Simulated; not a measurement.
**V_S (0) in a 54-atom cell of MgS (F-43m)**

How does the lattice of MgS (F-43m) respond to V_S at charge 0, and which states lie at the filling edge? The model is a cell of 54 host atoms with 1 S taken out.

Calculated with an electronic-structure code; plane-wave PAW DFT, r2SCAN and PBEsol; relaxation and single points of a defect supercell.

Report form: the programs' logs are mostly left out.

## 1. Set-up

The cell holds 53 atoms: 27 Mg and 26 S. Its edges and angles: a = 12.014 Å, b = 12.014 Å, c = 12.014 Å, α = 60.0°, β = 60.0°, γ = 60.0°. It derives from MgS (space group F-43m). Nearest the centre at fractional (0.417, 0.417, 0.417): Mg28 at 2.45 Å, Mg32 at 2.45 Å, Mg44 at 2.45 Å, Mg27 at 2.45 Å, S24 at 4.00 Å, S16 at 4.00 Å, S10 at 4.00 Å, S12 at 4.00 Å.

Known beforehand: the electronic dielectric constant, 4.14, and the static one, 6.73, computed on the host (DFPT, PBEsol, on the r2SCAN cell), and a cell off the functional's own equilibrium shifts the ionic part.

The cell's shortest repeat is 12.0 Å.

## 2. Relaxing the atoms, r2SCAN

Random displacements of about 0.05 Å break the site symmetry at the start, so that the relaxation can reach a distorted minimum if there is one. Forces are taken at one point at (¼, ¼, ¼).

q0.relax/input.yaml reads:

```yaml
crystal:
  lattice:
    - [0.0, 8.49516063, 8.49516063]
    - [8.49516063, 0.0, 8.49516063]
    - [8.49516063, 8.49516063, 0.0]
  atoms:
    - { symbol: Mg, position: [0.0, 0.0, 0.0] }
    - { symbol: S, position: [0.08333333, 0.08333333, 0.08333333] }
    - { symbol: Mg, position: [0.0, 0.0, 0.33333333] }
    - { symbol: S, position: [0.08333333, 0.08333333, 0.41666667] }
    - { symbol: Mg, position: [0.0, 0.0, 0.66666667] }
    - { symbol: S, position: [0.08333333, 0.08333333, 0.75] }
    - { symbol: Mg, position: [0.0, 0.33333333, 0.0] }
    - { symbol: S, position: [0.08333333, 0.41666667, 0.08333333] }
    - { symbol: Mg, position: [0.0, 0.33333333, 0.33333333] }
    - { symbol: S, position: [0.08333333, 0.41666667, 0.41666667] }
    - { symbol: Mg, position: [0.0, 0.33333333, 0.66666667] }
    - { symbol: S, position: [0.08333333, 0.41666667, 0.75] }
    - { symbol: Mg, position: [0.0, 0.66666667, 0.0] }
    - { symbol: S, position: [0.08333333, 0.75, 0.08333333] }
    - { symbol: Mg, position: [0.0, 0.66666667, 0.33333333] }
    - { symbol: S, position: [0.08333333, 0.75, 0.41666667] }
    - { symbol: Mg, position: [0.0, 0.66666667, 0.66666667] }
    - { symbol: S, position: [0.08333333, 0.75, 0.75] }
    - { symbol: Mg, position: [0.33333333, 0.0, 0.0] }
    - { symbol: S, position: [0.41666667, 0.08333333, 0.08333333] }
    - { symbol: Mg, position: [0.33333333, 0.0, 0.33333333] }
    - { symbol: S, position: [0.41666667, 0.08333333, 0.41666667] }
    - { symbol: Mg, position: [0.33333333, 0.0, 0.66666667] }
    - { symbol: S, position: [0.41666667, 0.08333333, 0.75] }
    - { symbol: Mg, position: [0.33333333, 0.33333333, 0.0] }
    - { symbol: S, position: [0.41666667, 0.41666667, 0.08333333] }
    - { symbol: Mg, position: [0.33333333, 0.33333333, 0.33333333] }
    - { symbol: Mg, position: [0.33333333, 0.33333333, 0.66666667] }
    - { symbol: S, position: [0.41666667, 0.41666667, 0.75] }
    - { symbol: Mg, position: [0.33333333, 0.66666667, 0.0] }
    - { symbol: S, position: [0.41666667, 0.75, 0.08333333] }
    - { symbol: Mg, position: [0.33333333, 0.66666667, 0.33333333] }
    - { symbol: S, position: [0.41666667, 0.75, 0.41666667] }
    - { symbol: Mg, position: [0.33333333, 0.66666667, 0.66666667] }
    - { symbol: S, position: [0.41666667, 0.75, 0.75] }
    - { symbol: Mg, position: [0.66666667, 0.0, 0.0] }
    - { symbol: S, position: [0.75, 0.08333333, 0.08333333] }
    - { symbol: Mg, position: [0.66666667, 0.0, 0.33333333] }
    - { symbol: S, position: [0.75, 0.08333333, 0.41666667] }
    - { symbol: Mg, position: [0.66666667, 0.0, 0.66666667] }
    - { symbol: S, position: [0.75, 0.08333333, 0.75] }
    - { symbol: Mg, position: [0.66666667, 0.33333333, 0.0] }
    - { symbol: S, position: [0.75, 0.41666667, 0.08333333] }
    - { symbol: Mg, position: [0.66666667, 0.33333333, 0.33333333] }
    - { symbol: S, position: [0.75, 0.41666667, 0.41666667] }
    - { symbol: Mg, position: [0.66666667, 0.33333333, 0.66666667] }
    - { symbol: S, position: [0.75, 0.41666667, 0.75] }
    - { symbol: Mg, position: [0.66666667, 0.66666667, 0.0] }
    - { symbol: S, position: [0.75, 0.75, 0.08333333] }
    - { symbol: Mg, position: [0.66666667, 0.66666667, 0.33333333] }
    - { symbol: S, position: [0.75, 0.75, 0.41666667] }
    - { symbol: Mg, position: [0.66666667, 0.66666667, 0.66666667] }
    - { symbol: S, position: [0.75, 0.75, 0.75] }
  host:
    repeats: [3, 3, 3]
    atoms:
      - { symbol: Mg, position: [0.0, 0.0, 0.0] }
      - { symbol: S, position: [0.25, 0.25, 0.25] }
basis:
  ecutwfc: 500
  xc_grid: 2
hamiltonian:
  xc: r2scan
  pseudopotentials: { kind: paw, paw: { folder: soft_1 } }
kpoints:
  mp_grid: { grid: [1, 1, 1], shift: [0.25, 0.25, 0.25] }
scf:
  occupations: { method: fixed }
  max_iter: 80
output:
  forces: true
  charged_corrections:
    epsilon: 4.14
    static_epsilon: 6.73
    defect_position: [0.416667, 0.416667, 0.416667]
relax:
  f_tol: 0.02
  max_steps: 80
  random_displacement: { amplitude: 0.05, seed: 4060 }
checkpoint:
  write: "../q0.relax.run"
  compress: false
  write_wavefunctions: true
  write_every: 100000
```

Command:

```sh
$ dft run input.yaml --threads 4 --pin off --max-ram 15073MiB --backend cpu --events-out ev --progress --plain --runs-dir out
```

It took 1.7 min on 4 threads of Intel Xeon Platinum 8259CL at 2.50GHz (Skylake/Cascade Lake), shared host; peak memory 2.9 GiB; 6.4 min of CPU time.

Relaxation path:

| step | energy less that of the first step (eV) | largest force component (eV/Å) |
| --- | --- | --- |
| 1 | 0.0000 | 0.6400 |
| 2 | -0.5982 | 0.2829 |
| 3 | -0.6971 | 0.0115 |
| 4 | -0.6971 | 0.0113 |

The atoms that moved most (Å, from the sites as typed, ahead of the random displacement, the mean shift of all atoms taken out):

| atom | dx | dy | dz | length |
| --- | --- | --- | --- | --- |
| Mg44 | 0.099 | -0.102 | -0.102 | 0.175 |
| Mg27 | 0.102 | 0.102 | 0.099 | 0.175 |
| Mg32 | -0.102 | 0.102 | -0.097 | 0.174 |
| Mg28 | -0.099 | -0.095 | 0.098 | 0.168 |
| S16 | -0.029 | 0.028 | 0.008 | 0.041 |
| S26 | 0.027 | 0.027 | -0.010 | 0.040 |
| S12 | -0.026 | 0.009 | 0.027 | 0.039 |
| S45 | -0.008 | -0.029 | -0.024 | 0.039 |

The largest force component ends at 0.0113 eV/Å, within the tolerance of 0.02 eV/Å. The energy fell by 0.70 eV, counted from the randomly displaced start.

Neighbours of the ideal centre at the end:

| atom | distance (Å) |
| --- | --- |
| Mg44 | 2.271 |
| Mg32 | 2.277 |
| Mg27 | 2.277 |
| Mg28 | 2.294 |
| S43 | 3.959 |
| S26 | 3.960 |
| S31 | 3.962 |
| S45 | 3.963 |
| S39 | 3.967 |
| S16 | 3.967 |
| S22 | 3.968 |
| S33 | 3.968 |
| S10 | 3.972 |
| S24 | 3.977 |
| S12 | 3.977 |
| S29 | 3.977 |

## 3. Levels and charges at this geometry

Defect states can disperse in a cell of this size, so the energy is taken again at a 2×2×2 shifted mesh, on the relaxed structure. This run also reports how far each state near the gap is spread.

The sampling is now a 2×2×2 shifted mesh.

q0.point/input.yaml reads:

```yaml
crystal:
  checkpoint: "../q0.relax.run"
  host: checkpoint
basis:
  ecutwfc: 500
  xc_grid: 2
hamiltonian:
  xc: r2scan
  pseudopotentials: { kind: paw, paw: { folder: soft_1 } }
kpoints:
  mp_grid: { grid: [2, 2, 2], shift: [0.5, 0.5, 0.5] }
scf:
  occupations: { method: fermi_dirac, width: 0.01 }
  max_iter: 80
output:
  forces: true
  eigenvalues: true
  charged_corrections:
    epsilon: 4.14
    static_epsilon: 6.73
    defect_position: [0.416667, 0.416667, 0.416667]
  eigenstates: { localisation: true }
  populations: true
  band_densities: [{ bands: [v1, v1] }, { bands: [c1, c1] }]
  write_density: true
  write_potential: true
  volumetric_format: npy
  elf: true
checkpoint:
  read: "../q0.relax.run"
  write: "../q0.point.run"
  compress: false
  write_wavefunctions: false
  write_every: 100000
```

The job ended after 2.2 min (4 threads; peak memory 7 GiB; 8.1 min of CPU time).

Under r2SCAN at a 2×2×2 shifted mesh the largest force component on this structure is 0.04 eV/Å.

From eigenstates.tsv, first k-point; energies on the run's zero. The participation number counts the atoms that a state is spread over, of 53; bands count from 0.

| spin | band | energy (eV) | occupation | participation | largest share on | share |
| --- | --- | --- | --- | --- | --- | --- |
| both | 207 | 2.446 | 2.00 | 28.7 | S16 | 0.05 |
| both | 208 | 2.507 | 2.00 | 28.9 | S22 | 0.05 |
| both | 209 | 2.508 | 2.00 | 29.0 | S39 | 0.06 |
| both | 210 | 2.639 | 2.00 | 30.6 | S41 | 0.05 |
| both | 211 | 2.640 | 2.00 | 30.7 | S6 | 0.05 |
| both | 212 | 4.186 | 2.00 | 7.4 | Mg44 | 0.18 |
| both | 213 | 7.035 | 0.00 | 17.2 | Mg27 | 0.17 |
| both | 214 | 7.379 | 0.00 | 50.5 | Mg27 | 0.03 |
| both | 215 | 7.388 | 0.00 | 12.2 | Mg28 | 0.19 |
| both | 216 | 7.392 | 0.00 | 12.3 | Mg44 | 0.19 |
| both | 217 | 7.649 | 0.00 | 49.1 | Mg28 | 0.03 |

Under r2SCAN at the first k-point of a 2×2×2 shifted mesh, the highest filled state is spread over 7 of 53 atoms, and the lowest empty one, 2.85 eV above it, is spread over 17 of 53 atoms.

Löwdin populations of the atoms near the centre, and their excess over far atoms of the same element, which can also hold differences between inequivalent host sites (the log counts sites from 0):

| atom | distance from the centre (Å) | electrons | excess |
| --- | --- | --- | --- |
| Mg44 | 2.27 | 8.782 | 0.217 |
| Mg32 | 2.28 | 8.780 | 0.215 |
| Mg27 | 2.28 | 8.782 | 0.216 |
| Mg28 | 2.29 | 8.779 | 0.213 |
| S43 | 3.96 | 7.326 | 0.006 |
| S26 | 3.96 | 7.326 | 0.006 |
| S31 | 3.96 | 7.326 | 0.006 |
| S45 | 3.96 | 7.326 | 0.006 |

Smooth density of the highest filled band in the ac plane at fractional y = 0.417, through the centre, with atoms of S within 0.45 Å of it.

Ten even steps from '0' (0.000 Å⁻³) to '9' (0.082 Å⁻³), each cell a mean:
```
0000000000000000000000000000000000
0000000000000000000000000000000000
0000000000000000000000000000000000
1000000000000100000000000000000000
1110000000000111000000000000000000
0000000000000000000000000000000000
0000110000000110000000000000000000
0000110000000011000000000000000000
0000000000000000000000000000000000
0000000011222110000000000000000000
0000000013455432100000000000000000
0000000013578864310000000000000000
0000000013578987532000000000000000
1100100013579999864200011011100000
0100110002468999986310001001100000
0000000000146788887420000000000000
0000000000012455555420000000000000
0000000000000122332210000000000000
0000000000000000111000000000000000
0000000000000000000000000000000000
0000000000000110000000011100000000
0000000000000000000000001000000000
0000000000000110000000000011000000
0000000000000111000000000001100000
```
Columns run along a (12.0 Å), rows up along c (12.0 Å). Atoms in or near the plane, at fractional coordinates: S at (0.08, 0.08), S at (0.09, 0.42), S at (0.09, 0.75), S at (0.42, 0.09), S at (0.42, 0.75), S at (0.75, 0.09), S at (0.75, 0.42), S at (0.75, 0.75).

Smooth density of the lowest empty band in the ac plane at fractional y = 0.417, through the centre, with atoms of S within 0.45 Å of it.

Values in units of 1e-2 Å⁻³, 13 rows by 16 columns, each cell a mean:
```
0.2 0.0 0.0 0.0 0.1 0.3 0.3 0.2 0.1 0.0 0.0 0.0 0.1 0.4 0.7 0.6
0.4 0.1 0.0 0.0 0.1 0.2 0.3 0.2 0.1 0.1 0.0 0.0 0.1 0.2 0.4 0.6
0.2 0.3 0.2 0.0 0.0 0.3 0.3 0.3 0.1 0.1 0.0 0.1 0.1 0.0 0.1 0.2
0.2 0.5 0.6 0.1 0.1 0.2 0.6 0.4 0.1 0.0 0.0 0.1 0.1 0.1 0.0 0.0
0.0 0.1 0.1 0.4 0.9 0.7 0.3 0.2 0.1 0.0 0.0 0.0 0.0 0.0 0.0 0.0
0.0 0.0 0.2 0.9 1.9 2.0 1.4 0.7 0.3 0.1 0.0 0.0 0.1 0.1 0.1 0.1
0.2 0.3 0.2 0.7 1.4 1.5 1.1 1.0 0.8 0.3 0.1 0.3 0.2 0.2 0.2 0.1
0.3 0.4 0.5 0.4 1.2 1.1 0.3 0.6 1.4 1.0 0.2 0.6 0.3 0.3 0.3 0.3
0.2 0.2 0.3 0.1 0.7 1.3 1.2 1.1 1.9 1.8 0.6 0.2 0.3 0.1 0.2 0.3
0.1 0.1 0.0 0.0 0.2 0.5 1.0 1.2 1.5 1.6 0.8 0.2 0.0 0.0 0.1 0.1
0.0 0.0 0.0 0.0 0.0 0.2 0.3 0.3 0.5 0.5 0.2 0.2 0.1 0.0 0.0 0.0
0.1 0.1 0.1 0.0 0.0 0.3 0.5 0.4 0.1 0.1 0.1 0.6 0.5 0.1 0.0 0.0
0.0 0.1 0.1 0.0 0.1 0.2 0.3 0.3 0.1 0.0 0.0 0.2 0.2 0.3 0.3 0.2
```
Columns run along a (12.0 Å), rows up along c (12.0 Å). Atoms in or near the plane, at fractional coordinates: S at (0.08, 0.08), S at (0.09, 0.42), S at (0.09, 0.75), S at (0.42, 0.09), S at (0.42, 0.75), S at (0.75, 0.09), S at (0.75, 0.42), S at (0.75, 0.75).

Valence density in the ac plane at fractional y = 0.417, through the centre, with atoms of S within 0.45 Å of it. It is the smooth field of the valence electrons, not physical close to the nuclei.

Ten even steps from '0' (0.0 e/Å³) to '9' (1.1 e/Å³), each cell a mean:
```
0012221100110112211001100122210001
0000000000000000000000000000000000
1110000000111100000000111000000001
4542100000135431000001355420000002
6998510000259985200001489973100002
6955852000159648620001388468410002
3786894100136968952000259779731001
1357874210012578752100113677631000
0012222111211122221001101122211001
0000000000110000000000000000000000
1110000000000000000000111000000001
4542100000000000000001355310000002
6998520000000000000001489963100002
6954862000000000000001487378410002
3786894100000000000001259779721001
1257874211110000000011124677531000
0012222100110000000012101122211001
0000000000010000000000100000000000
1110000000112100000001121000000001
4542100000245531000001355420000012
7998510000269986310001489973100013
7955952000159638731001487378410002
3886984100126978952000259879721001
1357864210012467742100113677531000
```
Columns run along a (12.0 Å), rows up along c (12.0 Å). Atoms in or near the plane, at fractional coordinates: S at (0.08, 0.08), S at (0.09, 0.42), S at (0.09, 0.75), S at (0.42, 0.09), S at (0.42, 0.75), S at (0.75, 0.09), S at (0.75, 0.42), S at (0.75, 0.75).

## 4. Single point on the relaxed structure, PBEsol

PBEsol on the same structure is run to see how far the result rests on the functional, though not on the errors that semilocal functionals share; the sampling changes too, to one point at (¼, ¼, ¼), so differences hold both changes. This run also reports how far each state near the gap is spread.

The sampling is now one point at (¼, ¼, ¼).

q0.pbesol/input.yaml reads:

```yaml
crystal:
  checkpoint: "../q0.relax.run"
  host: checkpoint
basis:
  ecutwfc: 420
  xc_grid: 2
hamiltonian:
  xc: pbesol
  pseudopotentials: { kind: paw, paw: { folder: soft_1 }, xc_functional: pbe }
kpoints:
  mp_grid: { grid: [1, 1, 1], shift: [0.25, 0.25, 0.25] }
scf:
  occupations: { method: fermi_dirac, width: 0.01 }
  max_iter: 80
output:
  forces: true
  eigenvalues: true
  charged_corrections:
    epsilon: 4.14
    static_epsilon: 6.73
    defect_position: [0.416667, 0.416667, 0.416667]
  eigenstates: { localisation: true }
  populations: true
  band_densities: [{ bands: [v1, v1] }, { bands: [c1, c1] }]
  write_density: true
  write_potential: true
  volumetric_format: npy
checkpoint:
  write: "../q0.pbesol.run"
  compress: false
  write_wavefunctions: false
  write_every: 100000
```

Wall time 24 s (4 threads); peak memory 2 GiB; 85 s of CPU time.

Under PBEsol at one point at (¼, ¼, ¼) the largest force component on this structure is 0.01 eV/Å.

Under PBEsol at one point at (¼, ¼, ¼), the highest filled state is spread over 8 of 53 atoms, and the lowest empty one, 2.43 eV above it, is spread over 27 of 53 atoms.

Smooth density of the highest filled band in the ac plane at fractional y = 0.417, through the centre, with atoms of S within 0.45 Å of it.

Ten even steps from '0' (0.000 Å⁻³) to '9' (0.072 Å⁻³), each cell a mean:
```
0000000000000000000000000000000000
0000000000000000000000000000000000
0000000000000000000000000000000000
0000000000000110000000000000000000
0000000000000121000000000000000000
0000000000001001000000000000000000
0000110000001210000000000000000000
0000100000000011000000000000000000
0000000000000000000000000000000000
0000000012222110000000000000000000
0000000123566532100000000000000000
0000000123578864310000000000000000
0001000023579997532000010000000000
1101210013579999864200022012100000
1110120002468999986410012101110000
0000000000246888887520000100000000
0000000000013455665421000000000000
0000000000000123333220000000000000
0000000000000000111100000000000000
0000000000000000000000000000000000
0000000000001221000000011100000000
0000000000000001100000001000000000
0000000000001110000000000000000000
0000000000000111000000000000000000
```
Columns run along a (12.0 Å), rows up along c (12.0 Å). Atoms in or near the plane, at fractional coordinates: S at (0.08, 0.08), S at (0.09, 0.42), S at (0.09, 0.75), S at (0.42, 0.09), S at (0.42, 0.75), S at (0.75, 0.09), S at (0.75, 0.42), S at (0.75, 0.75).

From the caveats of place-levels on the r2SCAN run of this state at a 2×2×2 shifted mesh, each cut to its opening words:

- charge 0: its alignment with the host at atomic sites is doubtful: the mean over the far sites moves by -0.0706 eV from their farther parts to their nearer, more than [...]

## 5. Results

- charge: 0
- total moment: none, the run has no spin polarisation
- energy gained in the first finished relaxation of this state as set up: 0.70 eV, from the randomly displaced start
- largest displacement from the ideal sites (r2SCAN): 0.18 Å
- atoms nearest to the centre (r2SCAN): Mg 2.27, Mg 2.28, Mg 2.28, Mg 2.29, S 3.96, S 3.96, S 3.96, S 3.96, S 3.97, S 3.97, S 3.97, S 3.97, S 3.97, S 3.98 Å
- highest filled state at the first k-point (r2SCAN, 2×2×2 shifted mesh): spread over 7 of 53 atoms
- lowest empty state at the first k-point (r2SCAN, 2×2×2 shifted mesh): 2.85 eV above it, spread over 17 of 53 atoms
- highest filled state at the first k-point (PBEsol, one point at (¼, ¼, ¼)): spread over 8 of 53 atoms
- lowest empty state at the first k-point (PBEsol, one point at (¼, ¼, ¼)): 2.43 eV above it, spread over 27 of 53 atoms

What this shows: At charge 0 the cell relaxes by 0.70 eV from its start (a figure that depends in part on that start) in its first finished relaxation; after the last one (r2SCAN) atoms stand up to 0.18 Å from the ideal sites; at the first k-point (r2SCAN, 2×2×2 shifted mesh) the highest filled state is spread over 7 of 53 atoms and the lowest empty one lies 2.85 eV above it. place-levels (r2SCAN) holds charge 0 at 0 μB, and puts (+1/0) at 2.03 eV and (0/−1) at 4.15 eV above the valence top, with a gap of 4.14 eV. The energy fell by 0.697 eV from the randomly displaced start; against the sites as typed, Mg44 ends farthest off, by 0.18 Å, once the mean shift is taken out. What this leaves open (r2SCAN results): r2SCAN makes the gap too small and tends to spread out bound carriers.

[Logs are printed without paths, hosts, clocks, repeated set-up lines and the standing remarks that a program may print on its own settings, such as how far it seeks lower states.]

[Hosts, paths, dates, database ids (printed as entryN), source tags and the programs' standing remarks are cut or masked in the printed files.]

[A defect's name tells the site on which it was built; relaxed atoms can leave that site.]

[For some hosts the program warned that the k-mesh of the response run may be too coarse for force constants and the static dielectric constant; such warnings are not shown here.]
